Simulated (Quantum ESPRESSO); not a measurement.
# CaMn2P2: energy over the lowest against total spin moment, fitted and tested on a withheld row

System: CaMn2P2, 1 Ca, 2 Mn and 2 P in the cell, space group P-3m1. Cell as run: a = 3.795, b = 3.795, c = 6.782 Å, angles 90.0, 90.0, 120.0°, 5 atoms. From the study “CaMn2P2: energy against a fixed spin moment”.

Method: PBEsol; plane waves with GBRV 1.5 PBEsol potentials (Quantum ESPRESSO 7.5). Settings shared by all rows: cutoff 544.23 eV, 8×8×4 k-mesh, fermi-dirac occupations, smearing width 0.1 eV. All runs start parallel; opposed orders may lie lower.

Results; the value marked ? is withheld:

```
total spin moment (μB a cell)  energy over the lowest (meV a cell)
                            0                                323.5
                        0.513                                311.1
                        1.025                                276.2
                        1.538                                223.7
                        2.051                                160.0
                        2.563                                 93.8
                        3.076                                 37.0
                        3.589                                  3.4
                       3.7975                                  0.0
                        4.101                                  7.4
                        4.614                                 55.0
                        5.127                                    ?
```

Q: Fit the rows given and predict the energy over the lowest at total spin moment = 5.127 μB a cell.

**Law.** Time reversal makes the energy at fixed moment even in the moment, so it is expanded as a Landau series in M². In symbols, E = c0 + c2 M² + c4 M⁴ + c6 M⁶, with energy over the lowest in meV a cell.

**Fit.** Least squares on 11 rows gives c0 = 323.483, c2 = -46.597, c4 = 1.8413 and c6 = -0.011462.

| total spin moment (μB a cell) | computed | fit | computed − fit |
| --- | --- | --- | --- |
| 0 | 323.5 | 323.48 | 0.02 |
| 0.513 | 311.1 | 311.35 | -0.25 |
| 1.025 | 276.2 | 276.55 | -0.35 |
| 1.538 | 223.7 | 223.41 | 0.29 |
| 2.051 | 160.0 | 159.20 | 0.80 |
| 2.563 | 93.8 | 93.59 | 0.21 |
| 3.076 | 37.0 | 37.73 | -0.73 |
| 3.589 | 3.4 | 4.28 | -0.88 |
| 3.7975 | 0.0 | 0.06 | -0.06 |
| 4.101 | 7.4 | 6.10 | 1.30 |
| 4.614 | 55.0 | 55.40 | -0.40 |

The fit has a minimum at M = 3.83 μB a cell. Its quadratic term is negative, which makes M = 0 a maximum of the fitted curve.

**Prediction.** At total spin moment = 5.127 μB a cell the law predicts 162.71 meV a cell. The computed value is 149.4 meV a cell, 13.31 below the prediction (8.2 % of it). The row lies beyond the fitted rows, so this is an extrapolation. The miss is 22 times the rms residual of the fit, 0.61.

So the prediction fails: the law follows the fitted rows but not this one.

Wall times in the study that this comes from, which may hold more runs than are used here (Quantum ESPRESSO's pw.x, SCF, PBEsol, spin-polarised, CaMn2P2, 5 atoms, k-mesh 8×8×4, cutoff 544.2 eV): 12 runs, 65 to 84 s each, on 2 MPI ranks of Intel Xeon 6975P-C (Granite Rapids), shared host.

[Logs and program files are shortened in this print: banners, set-up blocks, solver, clock and traceback lines can be left out without a mark of their own.]

[Logs are printed without paths, hosts, clocks, repeated set-up lines and the standing remarks that a program may print on its own settings, such as how far it seeks lower states.]

[Hosts, paths, dates, database ids (printed as entryN), source tags and the programs' standing remarks are cut or masked in the printed files.]

[Where a cell is said to come from a database of computed structures, the database is the Materials Project.]
